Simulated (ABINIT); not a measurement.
# Ba2TaBiO6 (R-3): G0W0 in ABINIT against the wavefunction cutoff in GW, part 2 of 2

Aim: move the wavefunction cutoff in GW of a G0W0 run on Ba2TaBiO6 (R-3) over a wide range.

ABINIT 10.8.3; LDA and many-body steps on it, plane waves. Known limits of the many-body steps: not at the basis limit; exchange with frozen shells missing; no spin-orbit coupling; coarse k mesh.

So far. Step 2 (Screening, 2×2×2 mesh, 150 bands, screening to 130.6 eV): Local fields lower ε∞ by 8 %. On a Γ-centred mesh this coarse the value itself is usually too large, while a short band sum pulls it down. Step 5 (18 Ha): The gap on the mesh goes from 2.57 eV to 3.63 eV, a correction of +1.07 eV.

## (6) Screening, 2×2×2 mesh, 150 bands, screening to 130.6 eV

This step: RPA screening on LDA, plane waves, norm-conserving pseudopotentials.

Contents of run.abi:

```
acell 3*1.0 Angstrom
rprim 
  3.075626834241 1.775713980676 4.956223105800
  -3.075626834241 1.775713980676 4.956223105800
  0.000000000000 -3.551427961352 4.956223105800
ntypat 4
znucl 56 73 83 8
natom 10
typat 1 1 2 3 4 4 4 4 4 4
xred 
  0.748816000000 0.748816000000 0.748816000000
  0.251184000000 0.251184000000 0.251184000000
  0.500000000000 0.500000000000 0.500000000000
  0.000000000000 0.000000000000 0.000000000000
  0.725510000000 0.218856000000 0.322035000000
  0.218856000000 0.322035000000 0.725510000000
  0.322035000000 0.725510000000 0.218856000000
  0.274490000000 0.781144000000 0.677965000000
  0.677965000000 0.274490000000 0.781144000000
  0.781144000000 0.677965000000 0.274490000000
pp_dirpath "pseudos"
pseudos "Ba.upf, Ta.upf, Bi.upf, O.upf"
ecut 36
ngkpt 2 2 2
nshiftk 1
shiftk 0 0 0
kptopt 1
chksymbreak 0
istwfk *1
occopt 1
irdwfk 1
optdriver 3
nband 150
ecuteps 4.8
inclvkb 2
awtr 1
symchi 1
ecutwfn 27
indata_prefix "in"
outdata_prefix "out"
tmpdata_prefix "tmp"
```

Command:

```
OMP_NUM_THREADS=1 mpirun -n 8 abinit run.abi > log
```

Output:

```text
.Version 10.8.3 of ABINIT. v10.8.2 released Aug 2026.

 Symmetries : space group R-3 (#148); Bravais hR (rhombohedral)
[... echo of the input left out ...]
== DATASET  1 ==================================================================
-   mpi_nproc: 8, omp_nthreads: 1 (-1 if OMP is not activated)

--- !DatasetInfo
iteration_state: {dtset: 1, }
dimensions: {natom: 10, nkpt: 4, mband: 150, nsppol: 1, nspinor: 1, nspden: 1, mpw: 7359, }
cutoff_energies: {ecut:  27.0, pawecutdg:  -1.0, }
[...]
--------------------------------------------------------------------------------
[... chi0 elements left out ...]
 For q-point:  0.000010 0.000020 0.000030
  dielectric constant =   6.5588
  dielectric constant without local fields =   7.1620

  Average fulfillment of the sum rule on Im[epsilon] for q-point    1 :     53.82  [%]
[... wings left out ...]
  q-point number  2        q = ( 0.500000, 0.000000, 0.000000) [r.l.u.]
--------------------------------------------------------------------------------
[... chi0 elements left out ...]
  Average fulfillment of the sum rule on Im[epsilon] for q-point    2 :     61.68  [%]

 [... 2 further q-points ...]
```

Wall time 33 s (8 MPI ranks of AMD EPYC 9B14 (Zen 4), shared host); peak memory 3.6 GiB; 4.4 min of CPU time.

This step gave:

| Quantity | Value |
| --- | --- |
| ε∞ with local fields, on this mesh, along the program's q direction | 6.559 |
| the same without local fields | 7.162 |
| plasma frequency | 26.70 eV |
| plane waves in the screening matrix | 537 |

## (7) 27 Ha

This step: G0W0 on LDA, plane waves, norm-conserving pseudopotentials.

run.abi, as its differences from that of step 6:

```diff
@@ -31,8 +31,19 @@
 irdwfk 1
-optdriver 3
+optdriver 4
 nband 150
+gwcalctyp 0
+ecutsigx 27
+symsigma 1
+nkptgw 3
+kptgw 
+  0.5000000000 0.5000000000 0.5000000000
+  0.5000000000 0.0000000000 0.0000000000
+  0.0000000000 0.0000000000 0.0000000000
+bdgw 
+  41 45
+  41 44
+  40 44
 ecuteps 4.8
-inclvkb 2
-awtr 1
-symchi 1
+irdscr 1
+ppmodel 1
 ecutwfn 27
```

Output:

```text
.Version 10.8.3 of ABINIT. v10.8.2 released Aug 2026.

 Symmetries : space group R-3 (#148); Bravais hR (rhombohedral)
[... echo of the input left out ...]
== DATASET  1 ==================================================================
-   mpi_nproc: 8, omp_nthreads: 1 (-1 if OMP is not activated)

--- !DatasetInfo
iteration_state: {dtset: 1, }
dimensions: {natom: 10, nkpt: 4, mband: 150, nsppol: 1, nspinor: 1, nspden: 1, mpw: 7359, }
cutoff_energies: {ecut:  27.0, pawecutdg:  -1.0, }
[...]
Band     E0 <VxcDFT>   SigX SigC(E0)      Z dSigC/dE  Sig(E)    E-E0       E
[...]
43   9.016 -13.027  -8.884  -2.664   0.830  -0.205 -11.800   1.227  10.243
       44   9.195 -15.313  -9.483  -3.484   0.815  -0.227 -13.401   1.912  11.107

== END DATASET(S) ==============================================================
================================================================================

 -outvars: echo values of variables after computation  --------
           etotal      0.0000000000E+00
            nband         150
             nkpt           4
          spgroup         148
 [... the other variables as echoed above ...]

 Calculation completed.
```

The job ended after 22 s (8 MPI ranks; peak memory 2.1 GiB; 2.9 min of CPU time).

This step gave:

```
G0W0 gap on the points computed              : 3.674 eV
starting gap on the mesh                     : 2.566 eV
k of the valence top                         : 0.5, 0.5, 0.5
k of the conduction bottom                   : 0.5, 0, 0
least direct G0W0 gap on the computed points : 3.709 eV
```

Against the run before, the gap moves by +0.042 eV.

## (8) Screening, 2×2×2 mesh, 150 bands, screening to 130.6 eV

This step: RPA screening on LDA, plane waves, norm-conserving pseudopotentials.

run.abi, as its differences from that of step 7:

```diff
@@ -31,20 +31,8 @@
 irdwfk 1
-optdriver 4
+optdriver 3
 nband 150
-gwcalctyp 0
-ecutsigx 27
-symsigma 1
-nkptgw 3
-kptgw 
-  0.5000000000 0.5000000000 0.5000000000
-  0.5000000000 0.0000000000 0.0000000000
-  0.0000000000 0.0000000000 0.0000000000
-bdgw 
-  41 45
-  41 44
-  40 44
 ecuteps 4.8
-irdscr 1
-ppmodel 1
-ecutwfn 27
+inclvkb 2
+awtr 1
+symchi 1
 indata_prefix "in"
```

Output:

```text
.Version 10.8.3 of ABINIT. v10.8.2 released Aug 2026.

 Symmetries : space group R-3 (#148); Bravais hR (rhombohedral)
[... echo of the input left out ...]
== DATASET  1 ==================================================================
-   mpi_nproc: 8, omp_nthreads: 1 (-1 if OMP is not activated)

--- !DatasetInfo
iteration_state: {dtset: 1, }
dimensions: {natom: 10, nkpt: 4, mband: 150, nsppol: 1, nspinor: 1, nspden: 1, mpw: 11312, }
cutoff_energies: {ecut:  36.0, pawecutdg:  -1.0, }
[...]
--------------------------------------------------------------------------------
[... chi0 elements left out ...]
 For q-point:  0.000010 0.000020 0.000030
  dielectric constant =   6.5540
  dielectric constant without local fields =   7.1567

  Average fulfillment of the sum rule on Im[epsilon] for q-point    1 :     53.82  [%]
[... wings left out ...]
  q-point number  2        q = ( 0.500000, 0.000000, 0.000000) [r.l.u.]
--------------------------------------------------------------------------------
[... chi0 elements left out ...]
  Average fulfillment of the sum rule on Im[epsilon] for q-point    2 :     61.68  [%]

 [... 2 further q-points ...]
```

It took 43 s on 8 MPI ranks; peak memory 5.2 GiB; 5.7 min of CPU time.

This step gave:

```yaml
eps_infinity_with_local_fields_on_this_mesh_along_the_program_s_q_direction: 6.554
the_same_without_local_fields: 7.157
plasma_frequency: 26.70 eV
plane_waves_in_the_screening_matrix: 537
```

## (9) 36 Ha

This step: G0W0 on LDA, plane waves, norm-conserving pseudopotentials.

run.abi, as its differences from that of step 8:

```diff
@@ -31,8 +31,19 @@
 irdwfk 1
-optdriver 3
+optdriver 4
 nband 150
+gwcalctyp 0
+ecutsigx 36
+symsigma 1
+nkptgw 3
+kptgw 
+  0.5000000000 0.5000000000 0.5000000000
+  0.5000000000 0.0000000000 0.0000000000
+  0.0000000000 0.0000000000 0.0000000000
+bdgw 
+  41 45
+  41 44
+  40 44
 ecuteps 4.8
-inclvkb 2
-awtr 1
-symchi 1
+irdscr 1
+ppmodel 1
 indata_prefix "in"
```

Output:

```text
.Version 10.8.3 of ABINIT. v10.8.2 released Aug 2026.

 Symmetries : space group R-3 (#148); Bravais hR (rhombohedral)
[... echo of the input left out ...]
== DATASET  1 ==================================================================
-   mpi_nproc: 8, omp_nthreads: 1 (-1 if OMP is not activated)

--- !DatasetInfo
iteration_state: {dtset: 1, }
dimensions: {natom: 10, nkpt: 4, mband: 150, nsppol: 1, nspinor: 1, nspden: 1, mpw: 11312, }
cutoff_energies: {ecut:  36.0, pawecutdg:  -1.0, }
[...]
Band     E0 <VxcDFT>   SigX SigC(E0)      Z dSigC/dE  Sig(E)    E-E0       E
[...]
43   9.016 -13.028  -8.888  -2.664   0.830  -0.205 -11.803   1.225  10.241
       44   9.195 -15.313  -9.486  -3.484   0.815  -0.227 -13.404   1.909  11.105

== END DATASET(S) ==============================================================
================================================================================

 -outvars: echo values of variables after computation  --------
           etotal      0.0000000000E+00
            nband         150
             nkpt           4
          spgroup         148
 [... the other variables as echoed above ...]

 Calculation completed.
```

It took 23 s on 8 MPI ranks; peak memory 2.6 GiB.

Numbers from this step:

```
G0W0 gap on the points computed              : 3.683 eV
starting gap on the mesh                     : 2.566 eV
k of the valence top                         : 0.5, 0.5, 0.5
k of the conduction bottom                   : 0.5, 0, 0
least direct G0W0 gap on the computed points : 3.718 eV
```

Against the run before, the gap moves by +0.009 eV.

## (10) The runs together

Times are wall times on 8 MPI ranks of AMD EPYC 9B14 (Zen 4), shared host, good to a factor of about two. A run's time includes the screening step that it read.

```csv
run,mesh,bands,screening cutoff (eV),DFT gap (eV),gap on the mesh (eV),direct (eV),ε∞ used,time
10.8 Ha,2×2×2,150,130.6,2.566,3.529,3.566,6.88,34 s
18 Ha,2×2×2,150,130.6,2.566,3.632,3.669,6.62,42 s
27 Ha,2×2×2,150,130.6,2.566,3.674,3.709,6.56,55 s
36 Ha,2×2×2,150,130.6,2.566,3.683,3.718,6.55,66 s
```

## (11) What came out

| Item | Value |
| --- | --- |
| 10.8 Ha | 3.529 eV |
| 18 Ha | 3.632 eV |
| 27 Ha | 3.674 eV |
| 36 Ha | 3.683 eV |
| known limits | not at the basis limit; exchange with frozen shells missing; no spin-orbit coupling; coarse k mesh |

What this shows: The setting moved: wavefunction cutoff in GW. From 10.8 Ha to 36 Ha the gap moves by +0.15 eV. It holds to 0.03 eV from 27 Ha on. Bands and screening cutoff are coupled, so a series along one setting does not show full convergence. The exchange cutoff follows the wavefunction cutoff here. Bands and cutoff are finite, so the gap is not at the basis limit. The miss can reach some tenths of an eV and take either sign; the mesh is an error of its own. In the G0W0 runs levels were corrected at 3 k points alone, so a gap called «on the mesh» is the least over those, and an edge elsewhere would be missed. The 2×2×2 mesh is coarse for this cell, which bears on the long-range parts of exchange and screening. Where an edge is built on 6p states of lead, bismuth or thallium, scalar-relativistic gaps usually stand too wide, by a few tenths to over one eV. The norm-conserving file of at least one element keeps a d shell over frozen s and p shells of the same row. Exchange with those shells is missing from the self-energy, an error of 0.3 to 0.9 eV in cases checked, whose sign depends on which edge lies on those atoms. The many-body steps are scalar-relativistic: spin-orbit coupling is not in them.

[Paths, hosts, dates, memory and timing lines, banners, echoed tables and standing remarks are left out of the program output.]

[Logs are printed without paths, hosts, clocks, repeated set-up lines and the standing remarks that a program may print on its own settings, such as how far it seeks lower states.]

[Runs of the session that timed out or met a known fault of the program may be left out.]

[Hosts, paths, dates, database ids (printed as entryN), source tags and the programs' standing remarks are cut or masked in the printed files.]

[G0W0 gaps are taken among the corrected bands and points alone; a level outside them can change the order at an edge.]

[Where the unnamed code stands beside ABINIT at settings called matched, ABINIT's density can come from a denser mesh and the files from another edition; pairs whose starting gaps differed by over 0.03 eV were left out, so agreement reads better than it is.]
